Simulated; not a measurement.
# Phonons of SnSb (Pm-3m) against volume, part 2 of 2

Aim: how the phonons of SnSb (Pm-3m) shift with volume, and the thermal expansion that follows.

DFT PBEsol, scalar-relativistic, plane waves, PAW; PAW set soft_1.

So far, highest frequency on the path or at a solved wavevector (cm⁻¹): step 2 (phonons on a q mesh) 99.3; step 4 (phonons at the other volume, volume ratio 0.97) 108.

## (5) Relaxing at another volume, volume ratio 1.03

The volume is scaled by 1.03 and held; symmetry leaves nothing to relax, so this is a single point. The modes can then be followed against volume.

The input, input.yaml:

```yaml
crystal:
  lattice:
    - [3.7774970016, 0.0, 0.0]
    - [0.0, 3.7774970016, 0.0]
    - [0.0, 0.0, 3.7774970016]
  atoms:
    - { symbol: Sn, position: [0.5, 0.5, 0.5] }
    - { symbol: Sb, position: [0.0, 0.0, 0.0] }
kpoints:
  mp_grid: { grid: [12, 12, 12] }
hamiltonian:
  xc: pbesol
  pseudopotentials: { kind: paw, paw: { folder: soft_1 }, xc_functional: pbe }
scf:
  occupations: { method: methfessel_paxton, width: 0.2 }
output:
  forces: true
  stress: true
  eigenvalues: true
  write_density: true
  write_potential: true
  elf: true
  volumetric_format: npy
```

Launch:

```console
> dft run input.yaml --threads 4 --pin off --max-ram 10240MiB --backend cpu --events-out ev --progress --plain --runs-dir out
```

Numbers of over 12 decimals in the logs are rounded to 6 here.

What it wrote:

```text
[...]
Crystal: 2 atoms, lattice volume = 53.903 Å³
Basis set: ecut = 420 eV, 1021 PW (Γ), exchange–correlation on 54×54×54 points (8 copies of the dense FFT grid, shifted against one another)
Bands: 19, of which v1, the nominal top of the filled ones, is band 15 counted from 1 (14 counted from 0)
Symmetry: 48 space group operations
[...]
k-points: 84 of 1728
[...]
--- Band table (eV; the first three rows and the last of 84) ---
  k-point 0: bands = [... 11 lower, 7.3250, 9.9600, 9.9600, 9.9600, 14.6764, 14.6764, 18.0962, 18.0962]
  k-point 1: bands = [... 11 lower, 6.9757, 9.9999, 10.0404, 10.0404, 14.7382, 15.1814, 17.6739, 17.8038]
  k-point 2: bands = [... 11 lower, 6.1183, 10.1637, 10.2794, 10.2794, 14.9235, 16.2934, 16.8711, 17.0350]
  k-point 83: bands = [... 11 lower, 6.0853, 8.7296, 8.7296, 8.7296, 9.5844, 9.5844, 9.5844, 27.5324]
[key lines of the parts left out:]
SCF converged after 7 iterations
Free energy (F): -12357.852913 eV
Fermi energy:    11.277962 eV
P = ⅓ Tr σ = -1.7136 GPa (-17.136 kbar)
```

It took 1.9 s on 4 threads of Arm Neoverse V1, shared host; peak memory 0.38 GiB; 6.9 s of CPU time.

This step gave:

| Property | Result |
| --- | --- |
| pressure | -1.714 GPa |
| volume per atom | 26.95 Å³ |

The run ends at a pressure of -1.71 GPa.

## (6) Phonons at the other volume, volume ratio 1.03

The phonons are repeated at this volume on the same k and q meshes.

input.yaml, the sections that differ from step 5:

```yaml
output:
  eigenvalues: true
phonons:
  method: dfpt
  qmesh: [4, 4, 4]
  temperatures: { t_max: 1000, t_step: 50 }
  qpath:
    path:
      - [[0.0, 0.0, 0.0], [0.0, 0.5, 0.0], [0.5, 0.5, 0.0], [0.0, 0.0, 0.0], [0.5, 0.5, 0.5], [0.0, 0.5, 0.0]]
      - [[0.5, 0.5, 0.5], [0.5, 0.5, 0.0]]
    npoints: 10
# crystal, kpoints, hamiltonian, scf: as in step 5
```

What it wrote:

```text
[...]
Crystal: 2 atoms, lattice volume = 53.903 Å³
Basis set: ecut = 420 eV, 1021 PW (Γ), exchange–correlation on 54×54×54 points (8 copies of the dense FFT grid, shifted against one another)
Bands: 19, of which v1, the nominal top of the filled ones, is band 15 counted from 1 (14 counted from 0)
Symmetry: 48 space group operations
k-points: 84 of 1728
[...]
k-point 83: bands = [... 11 lower, 6.0852, 8.7295, 8.7295, 8.7295, 9.5844, 9.5844, 9.5844, 27.5323]
[...]
ASR residual: 3.957e-5 → 0.000e0 eV/Å²; symmetrization residual: 7.041e-6 eV/Å²
  ASR residual per site (eV/Å²): 3.12e-5 3.96e-5
  Γ frequencies (cm⁻¹): 0.00 0.00 0.00 70.58 70.58 70.58
--- Phonons (arbitrary-q DFPT): 10 irreducible q on the 4×4×4 mesh ---
[...]
interpolated dispersion: 62 rows × 6 modes
[...]
[key lines of the parts left out:]
SCF converged after 10 iterations
Free energy (F): -12357.852913 eV
Fermi energy:    11.277925 eV
```

The job ended after 7.2 min (4 threads; peak memory 2.5 GiB; 28 min of CPU time).

This step gave:

| Property | Result |
| --- | --- |
| sum-rule residual before enforcement | 3.96e-5 eV/Å² |
| lowest frequency on the path | -57.00 cm⁻¹ |
| highest frequency on the path or at a solved wavevector | 91.5 cm⁻¹ |
| highest optical mode at the zone centre (no LO-TO term) | 70.58 cm⁻¹ |
| lowest optical zone-centre mode | 70.58 cm⁻¹ |
| lowest mode on the q mesh (acoustic modes at Γ apart) | -57 cm⁻¹ |

The highest optical mode at the zone centre (no LO-TO term) is 70.6 cm⁻¹, -9.4 cm⁻¹ against the base run.

## (7) Grüneisen parameters

The Grüneisen parameter of a mode is minus the logarithmic change of its frequency with volume, −d ln ω / d ln V; weighted by heat capacity it gives the expansion.

Numbers from this step:

```yaml
bulk_modulus: 62.1 GPa
```

Phonon branches along the path, in cm⁻¹:

| point | branch 1 | branch 2 | branch 3 | branch 4 | branch 5 | branch 6 |
| --- | --- | --- | --- | --- | --- | --- |
| Γ | 0 | 0 | 0 | 80 | 80 | 80 |
| halfway | 38 | 38 | 53 | 67 | 68 | 68 |
| X | 51 | 51 | 64 | 64 | 91 | 95 |
| halfway | 18 | 38 | 47 | 50 | 86 | 90 |
| M | -52 | 25 | 29 | 29 | 90 | 90 |
| halfway | 25 | 45 | 57 | 58 | 84 | 89 |
| Γ | 0 | 0 | 0 | 80 | 80 | 80 |
| halfway | 22 | 49 | 49 | 82 | 82 | 84 |
| R | 89 | 89 | 89 | 94 | 94 | 94 |
| halfway | -26 | 37 | 77 | 78 | 83 | 86 |
| X | 51 | 51 | 64 | 64 | 91 | 95 |
| jump to R | 89 | 89 | 89 | 94 | 94 | 94 |
| halfway | 54 | 54 | 56 | 67 | 98 | 98 |
| M | -52 | 25 | 29 | 29 | 90 | 90 |

The same for volume x 0.97:

| point | branch 1 | branch 2 | branch 3 | branch 4 | branch 5 | branch 6 |
| --- | --- | --- | --- | --- | --- | --- |
| Γ | 0 | 0 | 0 | 90 | 90 | 90 |
| X | 56 | 56 | 69 | 69 | 98 | 100 |
| M | -46 | 31 | 31 | 35 | 103 | 103 |
| Γ | 0 | 0 | 0 | 90 | 90 | 90 |
| R | 96 | 96 | 96 | 101 | 101 | 101 |
| X | 56 | 56 | 69 | 69 | 98 | 100 |
| R | 96 | 96 | 96 | 101 | 101 | 101 |
| M | -46 | 31 | 31 | 35 | 103 | 103 |

The same for volume x 1.03:

| point | branch 1 | branch 2 | branch 3 | branch 4 | branch 5 | branch 6 |
| --- | --- | --- | --- | --- | --- | --- |
| Γ | 0 | 0 | 0 | 71 | 71 | 71 |
| X | 45 | 45 | 59 | 59 | 85 | 89 |
| M | -57 | 11 | 26 | 26 | 78 | 78 |
| Γ | 0 | 0 | 0 | 71 | 71 | 71 |
| R | 83 | 83 | 83 | 88 | 88 | 88 |
| X | 45 | 45 | 59 | 59 | 85 | 89 |
| R | 83 | 83 | 83 | 88 | 88 | 88 |
| M | -57 | 11 | 26 | 26 | 78 | 78 |

The first set of phonon branches as a text plot (rows in cm⁻¹):

```
    104 |
     98 |       *                           ******       *****
     91 |      ***************             ** ******   ****   ***
     84 |     *    **     ****         ***** *  * *****   **
     77 |***                  ********** ** **      **      *
     70 |  ****                **          *     *   ***   ***
     63 |    *****            *     *    **           * **  *
     56 |   *     **       *****    *       *     *    *     *
     49 |     **** *      ***        ** *         *    ***    *
     43 |    *    ***     *  ** *                  *  * *
     36 |   *      ***   * **  *       *            **        **
     29 |  *         ********      *       *           *        *
     22 |  *           *     *  **   ** *          *
     15 | *                      *       **
      8 |*                    *
      1 |                         * *
     -5 |
    -12 |                 *      * *                  *
    -19 |                      **                             *
    -26 |           *                               *
    -33 |                                            *
    -40 |            *   *                                     *
    -47 |             * *                                       *
    -54 |              *
         Γ      X      M          Γ            R        X|R     M
```

## (8) What came out

| Item | Value |
| --- | --- |
| bulk modulus | 62.1 GPa |

What this shows: No expansion is given, because modes are imaginary at one volume or more. The highest optical mode at Γ goes from 90 to 71 cm⁻¹ as the cell grows, a Grüneisen parameter of 4.00. Branches are matched by rank, so values near crossings are rough. With no gap, or one that is small against the smearing, the frequencies hang on the k mesh and the smearing, most of all near Kohn anomalies. The phonon runs are without spin polarisation, although the cell has an odd electron count. Spin-orbit coupling is left out, which can matter for the heavy elements here. The PAW files were made for PBE and serve the other functionals too. A phonon run warned that its eigensolver left some bands unconverged in a pass.

[Logs are printed without paths, hosts, clocks, repeated set-up lines and the standing remarks that a program may print on its own settings, such as how far it seeks lower states.]

[Hosts, paths, dates, database ids (printed as entryN), source tags and the programs' standing remarks are cut or masked in the printed files.]
